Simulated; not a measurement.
# CaSi2 (P-3m1): electron–phonon coupling and resistivity, part 2 of 4

Each step names its level of theory.

So far. Step 2 (Rough relaxation): The largest force is now 0.0036 eV/Å and the largest stress component 0.13 GPa.

## (3) Relaxing cell and atoms

Level of this step: DFT PBEsol, scalar-relativistic, plane waves, PAW; PAW set soft_1.

The structure is brought to rest under this functional.

input.yaml

```yaml
crystal:
  lattice:
    - [3.9129728999, 0.0, 0.0]
    - [-1.95648645, 3.3887339357, 0.0]
    - [0.0, 0.0, 4.6227617662]
  atoms:
    - { symbol: Ca, position: [0.0, 0.0, 0.0] }
    - { symbol: Si, position: [0.3333333333, 0.6666666667, 0.4225317564] }
    - { symbol: Si, position: [0.6666666667, 0.3333333333, 0.5774682436] }
kpoints:
  mp_grid: { grid: [9, 9, 6] }
hamiltonian:
  xc: pbesol
  pseudopotentials: { kind: paw, paw: { folder: soft_1 }, xc_functional: pbe }
scf:
  occupations: { method: gaussian, width: 0.1 }
output:
  forces: true
  stress: true
  eigenvalues: true
  write_density: true
  write_potential: true
  elf: true
  volumetric_format: npy
relax:
  adjacent_minimum: "off"
  f_tol: 0.005
  max_steps: 80
  cell: { stress_tol: 0.05 }
```

The run is started by

```
$ dft run input.yaml --threads 4 --pin off --max-ram 12288MiB --backend cpu --events-out ev --progress --plain --runs-dir out
```

Numbers of over 12 decimals in the logs are rounded to 6 here.

What it wrote:

```text
[the first part of the log is left out]
  E_paw        = -1838.911830  (= ΣΔE_a)
  E_vpaw       = -75.312501  (= ΣTr[D̂ρ^β])
  E_aug_tail   = 0.000070  (compensation charges beyond the density's cutoff)
  E_ewald      = -909.871972
  E_core_change = 0.181916  (= ΣΔE_core)
  E_smearing   = -0.004848  (= −TS)
  E_closure    = -0.000000  (closes the sum)
  Σ components = -3037.957935   (vs F -3037.957935, Δ=0.00e0)
--- Forces (eV/Å), atoms counted from 1 ---
  atom   1  Ca    -0.00000000    -0.00000000     0.00000000
  atom   2  Si     0.00000000     0.00000000     0.00007985
  atom   3  Si    -0.00000000    -0.00000000    -0.00007985
  max |Σ_I F_I| component: 9.25e-18 eV/Å
--- Stress (GPa, compression-positive) ---
        0.001737      -0.000000      -0.000000
       -0.000000       0.001737      -0.000000
       -0.000000      -0.000000       0.002166
  P = ⅓ Tr σ = 0.0019 GPa (0.019 kbar)
--- Band table (eV; the first three rows and the last of 62) ---
[...]
--- Relaxed structure (6 steps of the walk, 5 accepted, 1 SCFs on fresh bases) ---
[...]
cell:  # Å, volume = 62.3391 Å³
    - [3.875846, 2.8593643563148792e-11, 3.3952926523012713e-18]
    - [-1.937923, 3.356582, 0]
    - [4.011177552059782e-18, 2.3158544395280003e-18, 4.791779]
  atoms:
    - { symbol: Ca, position: [0, 0, 0.0] }
    - { symbol: Si, position: [0.333333, 0.666667, 0.414962] }
    - { symbol: Si, position: [0.666667, 0.333333, 0.585038] }
```

It took 6.3 s on 4 threads of Arm Neoverse V1, shared host; peak memory 0.38 GiB.

Relaxation path:

| step | energy less that of the first step (eV) | largest force component (eV/Å) | pressure (GPa) | volume (Å³) |
| --- | --- | --- | --- | --- |
| 1 | 0.0000 | 0.1501 | 0.19 | 61.30 |
| 2 | -0.0167 | 0.1134 | 0.54 | 61.63 |
| 3 | -0.0205 | 0.0235 | 0.08 | 62.41 |
| 4 | -0.0209 | 0.0071 | 0.07 | 62.28 |
| 5 | -0.0209 | 0.0069 | -0.07 | 62.39 |
| 6 | -0.0210 | 0.0001 | 0.00 | 62.34 |
| 7 | -0.0210 | 0.0001 | 0.00 | 62.34 |

The log counts 1 steps on a newly chosen plane-wave basis, not all of them marked here; energy and pressure can jump at such steps. Relaxation step 5 was tried and not accepted.

| conventional cell, symmetrised | before | after | change |
| --- | --- | --- | --- |
| a (Å) | 3.913 | 3.876 | -0.9 % |
| b (Å) | 3.913 | 3.876 | -0.9 % |
| c (Å) | 4.623 | 4.792 | +3.7 % |
| volume (Å³/atom) | 20.43 | 20.78 | +1.7 % |

The atoms that moved most (Å, as changes of fractional coordinates times the final cell):

| atom | dx | dy | dz | length |
| --- | --- | --- | --- | --- |
| Si2 | 0.000 | 0.000 | -0.036 | 0.036 |
| Si3 | 0.000 | 0.000 | 0.036 | 0.036 |

The relaxed structure:

```cif
data_structure
_symmetry_space_group_name_H-M 'P 1'
_symmetry_Int_Tables_number 1
_cell_length_a 3.8758
_cell_length_b 3.8758
_cell_length_c 4.7918
_cell_angle_alpha 90.000
_cell_angle_beta 90.000
_cell_angle_gamma 120.000
_cell_volume 62.34
loop_
_atom_site_label
_atom_site_type_symbol
_atom_site_fract_x
_atom_site_fract_y
_atom_site_fract_z
_atom_site_occupancy
Ca1 Ca 0.00000 0.00000 0.00000 1
Si2 Si 0.33333 0.66667 0.41496 1
Si3 Si 0.66667 0.33333 0.58504 1
```

This step gave:

- pressure: 0.001880 GPa
- volume per atom: 20.78 Å³/atom

ELF in the ac plane at fractional y = 0.333, with atoms of Si within 0.2 Å of it. It is the smooth field of the valence electrons, not physical close to the nuclei.

Values, 17 rows by 14 columns, each cell a mean:
```
0.07 0.11 0.14 0.11 0.07 0.07 0.17 0.44 0.63 0.71 0.67 0.52 0.26 0.11
0.07 0.06 0.07 0.06 0.06 0.13 0.35 0.69 0.82 0.87 0.85 0.74 0.48 0.21
0.15 0.06 0.04 0.05 0.10 0.31 0.60 0.84 0.90 0.92 0.91 0.86 0.70 0.43
0.31 0.15 0.09 0.11 0.24 0.51 0.74 0.87 0.90 0.91 0.90 0.88 0.79 0.62
0.46 0.28 0.19 0.23 0.39 0.62 0.76 0.80 0.78 0.77 0.77 0.79 0.78 0.69
0.57 0.42 0.33 0.37 0.52 0.67 0.72 0.62 0.52 0.53 0.52 0.57 0.70 0.71
0.63 0.51 0.43 0.47 0.59 0.71 0.71 0.52 0.42 0.50 0.44 0.46 0.66 0.73
0.68 0.58 0.50 0.54 0.65 0.74 0.74 0.55 0.36 0.34 0.33 0.46 0.70 0.76
0.69 0.60 0.53 0.56 0.66 0.74 0.76 0.63 0.43 0.31 0.36 0.56 0.73 0.76
0.67 0.60 0.55 0.57 0.64 0.70 0.72 0.67 0.56 0.47 0.51 0.63 0.71 0.71
0.62 0.59 0.57 0.58 0.61 0.62 0.62 0.60 0.56 0.53 0.54 0.58 0.61 0.62
0.55 0.57 0.57 0.57 0.56 0.53 0.50 0.46 0.44 0.43 0.43 0.45 0.48 0.51
0.41 0.43 0.44 0.44 0.42 0.39 0.34 0.29 0.27 0.26 0.26 0.28 0.31 0.36
0.22 0.23 0.23 0.23 0.23 0.22 0.20 0.18 0.16 0.15 0.15 0.16 0.19 0.21
0.10 0.11 0.11 0.11 0.10 0.10 0.10 0.11 0.11 0.12 0.11 0.11 0.10 0.10
0.07 0.11 0.14 0.11 0.07 0.06 0.07 0.11 0.15 0.17 0.16 0.12 0.08 0.06
0.08 0.14 0.17 0.14 0.08 0.05 0.08 0.19 0.30 0.37 0.34 0.23 0.11 0.06
```
Columns run along a (3.9 Å), rows up along c (4.8 Å). Atoms in or near the plane, at fractional coordinates: Si at (0.67, 0.59).

Electrostatic potential energy in the ac plane at fractional y = 0.333, with atoms of Si within 0.2 Å of it. With pseudopotentials it is smooth inside the atoms' cores, unlike the true potential.

Values in eV, 17 rows by 14 columns, each cell a mean:
```
  6   4   3   3   5   7   9  10  11  11  11  10   9   8
  7   5   5   5   6   8   9  10  10  10  10  10   9   8
  8   7   7   7   8   8   9   8   7   7   7   8   8   8
  9   9   8   8   9   8   7   4  -1  -4  -3   2   6   8
  9   9   9   9   9   7   4  -7 -19 -23 -22 -12   1   6
  8   9   9   9   9   6  -2 -22 -25 -18 -22 -25  -9   3
  7   8   9   9   8   5  -5 -26 -19   0 -10 -25 -14   2
  7   7   7   7   7   4  -4 -24 -23 -11 -18 -25 -11   2
  6   6   5   5   6   5   1 -15 -25 -27 -26 -20  -3   4
  6   5   4   5   6   7   5  -1  -9 -14 -12  -4   4   6
  7   6   5   5   6   8   8   6   5   3   4   6   8   8
  8   7   6   6   7   9   9   9   9   8   8   9   9   9
  8   7   7   7   8   9  10  10  10  10  10  10  10   9
  8   7   7   7   8   9  10  10  11  11  11  11  10   9
  7   6   5   6   7   8   9  10  11  11  11  10  10   9
  6   4   3   4   5   7   9  10  11  11  11  10   9   8
  5   3   2   3   5   7   9  10  11  11  11  10   9   7
```
Columns run along a (3.9 Å; values clipped at the 3rd and 97th percentile), rows up along c (4.8 Å). Atoms in or near the plane, at fractional coordinates: Si at (0.67, 0.59).

Valence density in the ac plane at fractional y = 0.333, with atoms of Si within 0.2 Å of it. It is the smooth field of the valence electrons, not physical close to the nuclei.

Values in e/Å³, 17 rows by 14 columns, each cell a mean:
```
0.11 0.15 0.17 0.15 0.11 0.09 0.08 0.09 0.10 0.11 0.10 0.10 0.09 0.09
0.10 0.11 0.12 0.11 0.10 0.10 0.11 0.14 0.16 0.17 0.16 0.14 0.12 0.10
0.10 0.09 0.08 0.08 0.09 0.12 0.15 0.21 0.26 0.28 0.27 0.23 0.17 0.13
0.12 0.09 0.08 0.08 0.11 0.15 0.22 0.31 0.37 0.40 0.39 0.34 0.25 0.18
0.15 0.11 0.10 0.10 0.13 0.20 0.28 0.38 0.40 0.39 0.40 0.39 0.32 0.23
0.20 0.15 0.13 0.14 0.18 0.26 0.34 0.36 0.29 0.24 0.26 0.34 0.37 0.29
0.24 0.19 0.17 0.17 0.22 0.30 0.38 0.34 0.23 0.16 0.19 0.30 0.38 0.34
0.27 0.23 0.21 0.22 0.25 0.33 0.40 0.36 0.25 0.17 0.20 0.32 0.40 0.36
0.28 0.25 0.23 0.24 0.27 0.32 0.38 0.38 0.31 0.26 0.28 0.36 0.39 0.34
0.26 0.25 0.24 0.24 0.26 0.28 0.31 0.33 0.32 0.31 0.31 0.33 0.32 0.29
0.22 0.22 0.22 0.22 0.22 0.22 0.22 0.23 0.23 0.23 0.23 0.23 0.22 0.22
0.18 0.19 0.20 0.20 0.19 0.17 0.16 0.15 0.15 0.15 0.15 0.15 0.15 0.16
0.14 0.16 0.17 0.16 0.15 0.12 0.11 0.09 0.09 0.09 0.09 0.09 0.10 0.11
0.11 0.13 0.15 0.14 0.12 0.10 0.08 0.07 0.06 0.06 0.06 0.07 0.07 0.09
0.10 0.13 0.15 0.14 0.11 0.08 0.07 0.05 0.05 0.05 0.05 0.05 0.06 0.07
0.11 0.16 0.19 0.17 0.12 0.08 0.06 0.05 0.05 0.05 0.05 0.05 0.06 0.07
0.12 0.17 0.21 0.18 0.13 0.08 0.07 0.06 0.07 0.07 0.07 0.06 0.07 0.08
```
Columns run along a (3.9 Å), rows up along c (4.8 Å). Atoms in or near the plane, at fractional coordinates: Si at (0.67, 0.59).

The largest force is now 8.0e-5 eV/Å and the largest stress component 0.0022 GPa.

## (4) Relaxing tightly for phonons

No force is left; the cell is relaxed once more with another smearing and tight thresholds.

input.yaml, the sections that differ from step 3:

```yaml
crystal:
  lattice:
    - [3.8758464709, 0.0, 0.0]
    - [-1.9379232355, 3.3565815049, 0.0]
    - [0.0, 0.0, 4.7917788721]
  atoms:
    - { symbol: Ca, position: [0.0, 0.0, 0.0] }
    - { symbol: Si, position: [0.3333333333, 0.6666666667, 0.4149618842] }
    - { symbol: Si, position: [0.6666666667, 0.3333333333, 0.5850381158] }
scf:
  occupations: { method: methfessel_paxton, width: 0.2 }
output:
  forces: true
  stress: true
  eigenvalues: true
relax:
  adjacent_minimum: "off"
  f_tol: 0.001
  max_steps: 60
  cell: { stress_tol: 0.01 }
# kpoints, hamiltonian: as in step 3
```

What it wrote:

```text
[the first part of the log is left out]
  E_paw        = -1838.911587  (= ΣΔE_a)
  E_vpaw       = -75.312325  (= ΣTr[D̂ρ^β])
  E_aug_tail   = 0.000070  (compensation charges beyond the density's cutoff)
  E_ewald      = -909.871972
  E_core_change = 0.181916  (= ΣΔE_core)
  E_smearing   = -0.003272  (= −TS)
  E_closure    = -0.000000  (closes the sum)
  Σ components = -3037.957085   (vs F -3037.957085, Δ=0.00e0)
--- Forces (eV/Å), atoms counted from 1 ---
  atom   1  Ca     0.00000000     0.00000000     0.00000000
[...]
-0.000000       0.004030       0.000000
        0.000000       0.000000       0.009460
  P = ⅓ Tr σ = 0.0058 GPa (0.058 kbar)
--- Band table (eV; the first three rows and the last of 62) ---
[...]
--- Relaxed structure (1 steps of the walk, 1 accepted, 1 SCFs on fresh bases) ---
[...]
cell:  # Å, volume = 62.3391 Å³
    - [3.875846, 2.8867545341291646e-11, 0.0]
    - [-1.937923, 3.356582, 0.0]
    - [0.0, 0.0, 4.7917788721]
  atoms:
    - { symbol: Ca, position: [0.0, 0.0, 0.0] }
    - { symbol: Si, position: [0.333333, 0.666667, 0.4149618842] }
    - { symbol: Si, position: [0.666667, 0.333333, 0.585038] }
```

Run time: 2.1 s. Hardware: 4 threads; peak memory 0.37 GiB.

Little changed from the start: no atom moved by 0.005 Å and no cell edge by 0.1 %.

Numbers from this step:

```
pressure : 0.005840 GPa
```

The largest force is now 9.0e-4 eV/Å and the largest stress component 0.0095 GPa, small enough for phonons.

## (5) Lattice stability: q 2×2×2, k 6×6×4

Couplings are defined for a stable lattice alone, so phonons come first.

input.yaml, the sections that differ from step 4:

```yaml
kpoints:
  mp_grid: { grid: [6, 6, 4] }
output:
  eigenvalues: true
phonons:
  method: dfpt
  qmesh: [2, 2, 2]
  temperatures: { t_max: 1000, t_step: 50 }
  qpath:
    path:
      - [[0.0, 0.0, 0.0], [0.5, 0.0, 0.0], [0.33333333, 0.33333333, 0.0], [0.0, 0.0, 0.0], [0.0, 0.0, 0.5], [0.5, 0.0, 0.5], [0.33333333, 0.33333333, 0.5], [0.0, 0.0, 0.5]]
      - [[0.5, 0.0, 0.5], [0.5, 0.0, 0.0]]
      - [[0.33333333, 0.33333333, 0.5], [0.33333333, 0.33333333, 0.0]]
    npoints: 10
# crystal, hamiltonian, scf: as in step 4
# relax: removed
```

What it wrote:

```text
Warning: phonons: the dynamical matrix that this run interpolates holds no multipole term above the dipole-dipole one, and a site of this crystal is no centre of inversion, so its interpolated transverse optical and acoustic branches and sound speeds can stay off near Gamma, and the density of states and the thermodynamics with them. What a run solves at a wave vector of phonons.qpoints, Gamma apart, where the deck admits one, is free of this, and under fd what a larger phonons.supercell samples
[...]
Crystal: 3 atoms, lattice volume = 62.339 Å³
Basis set: ecut = 420 eV, 1241 PW (Γ), exchange–correlation on 54×54×72 points (8 copies of the dense FFT grid, shifted against one another)
Bands: 13, of which v1, the nominal top of the filled ones, is band 9 counted from 1 (8 counted from 0)
Symmetry: 12 space group operations
k-points: 24 of 144
[...]
SCF iter   1: F=—  HF=-3038.279995 eV  |F-HF|=—  |Δ(HF+E_count)|=         —  Δρ=3.29e-2  dr2=1.09e0  ethr=3.10e-3  ⟨swp⟩=7.1  Hψ=2209  notcnv=0
[...]
SCF iter   9: F=-3037.945281 eV  HF=-3037.945281 eV  |F-HF|=0.00e0  |Δ(HF+E_count)|=  6.55e-11  S|Δr|=    0.00e0  Δρ=1.08e-7  dr2=5.34e-12  ethr=1.00e-12  ⟨swp⟩=6.2  Hψ=1483  notcnv=0
SCF 1 converged in 9 iterations: F = -3037.945281 eV  dr2 = 5.34e-12
[...]
SCF iter   1: F=—  HF=-3037.945279 eV  |F-HF|=—  |Δ(HF+E_count)|=         —  Δρ=3.64e-7  dr2=8.96e-11  ethr=2.62e-7  ⟨swp⟩=3.2  Hψ=3129  notcnv=0
eigensolver tolerance schedule: the retry pair's looser diagonalisation over-reported the residual by 525568.93 of it (diagonalisation noise at an unbounded share of the residual, at the tolerance the schedule requests for it); recorded, not acted on — ethr = c·dr2/N_el stays at c = 1.0e-1
[...]
SCF iter   2: F=—  HF=-3037.945281 eV  |F-HF|=—  |Δ(HF+E_count)|=   1.70e-6  S|Δr|=    0.00e0  Δρ=2.49e-7  dr2=9.28e-11  ethr=1.00e-12  ⟨swp⟩=3.8  Hψ=796  notcnv=0
[...]
SCF iter   4: F=-3037.945281 eV  HF=-3037.945281 eV  |F-HF|=3.18e-12  |Δ(HF+E_count)|=  1.36e-12  S|Δr|=    0.00e0  Δρ=7.49e-8  dr2=3.42e-12  ethr=1.00e-12  ⟨swp⟩=2.6  Hψ=688  notcnv=0
SCF 2 converged in 4 iterations: F = -3037.945281 eV  dr2 = 3.42e-12
phonons: the bands overlap, so this run is a metal and interpolates without the dipole-dipole term. If the crystal is really an insulator or semiconductor, its LO-TO splitting is missing
NSCF: frozen V_eff on 24 k-points
WARN: eigensolver did not converge in 7 slots of this pass, the one above among them; of largest residual over every band (k=23): 1 band(s) unlocked (lowest unlocked band 12, counted from 0; max residual 1.82e-3 eV among the unlocked bands, 1.82e-3 eV over every band); of lowest unlocked band (k=0): band 12
[...]
DFPT response loops at q = (0, 0, 0) (fractional): preconditioner auto → Kerker (q_TF=auto, 2.218 Å⁻¹) (partly filled bands, converged f_vac=0.000); β = 1.00, the filter's whole step (`scf.mixing.beta` (0.50) is not read by the response loops under this deck's `scf.mixing.preconditioner`; to damp them name `kerker` or `kerker_dos`, under which they read `scf.mixing.beta`, and type it under 1.00, their step now; both keys bind the ground state too); Broyden in place of MSR1
[...]
SCF converged after 9 iterations
Stability not checked: this state was not tested for a lower state beside it, because cold or Methfessel-Paxton smearing, or corrected tetrahedra, fill the levels in a way that the test cannot read (fill_not_monotonic; see scf.lower_state_search)
Free energy (F): -3037.945281 eV
[...]
Internal energy: -3037.939947 eV  (E = F + TS)
E sigma→0 (E₀):  -3037.943947 eV
Entropy (-TS):   -0.005333 eV (-1.778 meV/atom)
Fermi energy:    8.176639 eV
[...]
--- Band table (eV; the first three rows and the last of 24) ---
  k-point 0: bands = [... 5 lower, 4.2840, 6.3027, 6.5790, 6.5790, 9.4151, 10.2846, 10.2846, 11.5634]
  k-point 1: bands = [... 5 lower, 2.9934, 6.7358, 6.7358, 8.0709, 9.4897, 9.4897, 9.5596, 11.1561]
  k-point 2: bands = [... 5 lower, 2.1905, 6.9293, 6.9293, 9.0201, 9.0201, 9.6866, 10.3385, 10.5011]
  k-point 23: bands = [... 5 lower, -0.0504, 3.3433, 5.6466, 5.6466, 9.0315, 11.4792, 11.4792, 12.5505]
--- Phonons (Γ-DFPT): 4 representative perturbations + reference (Σ response iterations 12) ---
  ASR residual: 2.148e-5 → 0.000e0 eV/Å²; symmetrization residual: 7.539e-6 eV/Å²
  ASR residual per site (eV/Å²): 2.13e-5 2.15e-5 2.15e-5
  Γ frequencies (cm⁻¹): 0.00 0.00 0.00 187.54 187.54 219.68 266.42 432.35 432.35
--- Phonons (arbitrary-q DFPT): 4 irreducible q on the 2×2×2 mesh ---
  q = [0.0000, 0.0000, 0.0000] (star 1, of the zone-centre solve; hermiticity 1.45e-6, symmetrization 1.43e-11): -0.00 0.00 0.00 187.54 187.54 219.68 266.42 432.35 432.35
  q = [0.0000, 0.0000, -0.5000] (star 1, 4 solved perturbations in 142 linear systems a pass and spin channel, the states on 47 of 144 k-point pairs; hermiticity 1.15e-6, symmetrization 8.15e-10): 126.21 126.21 134.13 134.13 137.88 167.35 284.66 438.82 438.82
  q = [0.0000, -0.5000, 0.0000] (star 3, 6 solved perturbations on 47 of 144 k-point pairs; hermiticity 1.11e-6, symmetrization 8.71e-11): 123.84 150.39 152.61 157.71 177.96 243.02 374.83 375.01 422.51
[...]
sum rule: each row above includes the acoustic sum rule's correction from the zone centre's row sums; it moved no ω² by more than (0.46 cm⁻¹)²
  mesh force constants: q→R imaginary residual 1.55e-17; ASR residual 2.148e-5 → 0.000e0 eV/Å²; symmetrization residual 1.243e-14 eV/Å²
  interpolated dispersion: 93 rows × 9 modes
  density of states and harmonic sums: on the 18×18×14 q-mesh, interpolated from the force constants of a 2×2×2 supercell (no non-analytic term)
  largest difference from the sums on the solved wave vectors: F 7.84e-2 eV, S 1.11e-4 and C_V 3.23e-5 eV/K
  zero-point energy: 0.130010 eV/cell   skipped modes (ω ≤ 0): 3   left out of the sums: 7.35e-5 of the cell's modes: C_V's classical limit lies that fraction below 3 k_B per atom; for a crystal, a wire or a layer, F and S can be off by more, and a phonons.interpolated_qmesh denser along its periods is the remedy for the sampling
```

Wall time 19 s (4 threads); peak memory 0.47 GiB.

This step gave:

- zero point energy: 0.1300 eV/cell
- share of imaginary modes in the plain interpolation between solved wavevectors: 0
- highest frequency, solved or plainly interpolated: 438.8 cm⁻¹
- Debye temperature (second moment): 485 K

Solved on the 2×2×2 mesh alone; all other wavevectors are interpolated. Phonon branches along the path, in cm⁻¹:

| point | branch 1 | branch 2 | branch 3 | branch 4 | branch 5 | branch 6 | branch 7 | branch 8 | branch 9 |
| --- | --- | --- | --- | --- | --- | --- | --- | --- | --- |
| Γ | 0 | 0 | 0 | 188 | 188 | 220 | 266 | 432 | 432 |
| halfway | 92 | 92 | 153 | 167 | 180 | 205 | 308 | 423 | 428 |
| M | 124 | 150 | 153 | 158 | 178 | 243 | 375 | 375 | 422 |
| halfway | 113 | 122 | 130 | 204 | 211 | 240 | 368 | 374 | 421 |
| K | 103 | 118 | 118 | 230 | 230 | 241 | 366 | 366 | 420 |
| halfway | 72 | 140 | 149 | 164 | 181 | 215 | 315 | 418 | 427 |
| Γ | 0 | 0 | 0 | 188 | 188 | 220 | 266 | 432 | 432 |
| halfway | 70 | 70 | 84 | 172 | 172 | 200 | 277 | 436 | 436 |
| A | 126 | 126 | 134 | 134 | 138 | 167 | 285 | 439 | 439 |
| halfway | 79 | 96 | 120 | 181 | 197 | 211 | 302 | 421 | 430 |
| L | 93 | 93 | 163 | 188 | 206 | 221 | 362 | 374 | 419 |
| halfway | 113 | 130 | 161 | 180 | 209 | 210 | 361 | 373 | 418 |
| H | 142 | 160 | 160 | 184 | 184 | 204 | 366 | 366 | 416 |
| halfway | 77 | 104 | 147 | 158 | 210 | 212 | 310 | 415 | 427 |
| A | 126 | 126 | 134 | 134 | 138 | 167 | 285 | 439 | 439 |
| jump to L | 93 | 93 | 163 | 188 | 206 | 221 | 362 | 374 | 419 |
| halfway | 113 | 120 | 139 | 191 | 193 | 231 | 369 | 375 | 421 |
| M | 124 | 150 | 153 | 158 | 178 | 243 | 375 | 375 | 422 |
| jump to H | 142 | 160 | 160 | 184 | 184 | 204 | 366 | 366 | 416 |
| halfway | 119 | 133 | 133 | 213 | 213 | 226 | 366 | 366 | 418 |
| K | 103 | 118 | 118 | 230 | 230 | 241 | 366 | 366 | 420 |

The phonon branches as a text plot (rows in cm⁻¹):

```
    430 |**********   *******************       *******  ***
    411 |    **    ***  *             ** ******* **    **   *****
    393 |      *      **                *       *
    375 |       **** *                   ***** *       *****
    357 |      *   ****                  *******       *    *****
    338 |     *        *                *       *
    320 |    *          *             **         *
    302 |   *            *           *            **
    283 | **              **    *****               ***
    265 |*                  ****
    247 |      **** *                                     **    *
    229 |          *****                 *      *      ***    ***
    210 |**** *   **  * ********     *********** ***   *    ***
    192 |*** **  *     *   **** *   **** **  ****      **** **
    174 | *******       ****   *******     *** **   ***   **
    155 |   *  **       **       * **    *********** * *   **
    137 |    *** **   ***         **   **   *****  **** *******
    119 |     *********  **      ******    **  * *   ** ** *  ***
    101 |  ***     ****         **  ********    * **** **      **
     82 |              ** **    *   ***          ** *
     64 | **             * *   *                   *
     46 | *               * *
     27 |*                 ** *
      9 |                   **
         Γ      M   K        Γ    A      L    H      A|L  M|H   K
```

Lowest modes at the softest wavevector of the mesh. The modes at q = (0.000, 0.500, 0.500) (shares of kinetic energy by element, %):

| mode | frequency (cm⁻¹) | Ca % | Si % |
| --- | --- | --- | --- |
| 1 | 92.8 | 55 | 45 |
| 2 | 93.1 | 49 | 51 |
| 3 | 162.6 | 87 | 13 |
| 4 | 188.5 | 0 | 100 |
| 5 | 206.0 | 51 | 49 |
| 6 | 220.6 | 55 | 45 |

Displacements in mode 1 (92.8 cm⁻¹), the largest set to 1, in the home cell:
```
Ca1  0.00 -0.38  1.00
Si2  0.00  0.34 -0.73
Si3  0.00  0.34 -0.73
```

Displacements in mode 5 (206.0 cm⁻¹), the largest set to 1, in the home cell:
```
Ca1 1.00 0.00 0.00
Si2 0.82 0.00 0.00
Si3 0.82 0.00 0.00
```

Among the solved wavevectors the lowest mode, translations apart, is 92.8 cm⁻¹, so these are real on this k mesh.

[end of part 2 of 4]

[Logs are printed without paths, hosts, clocks, repeated set-up lines and the standing remarks that a program may print on its own settings, such as how far it seeks lower states.]

[Hosts, paths, dates, database ids (printed as entryN), source tags and the programs' standing remarks are cut or masked in the printed files.]
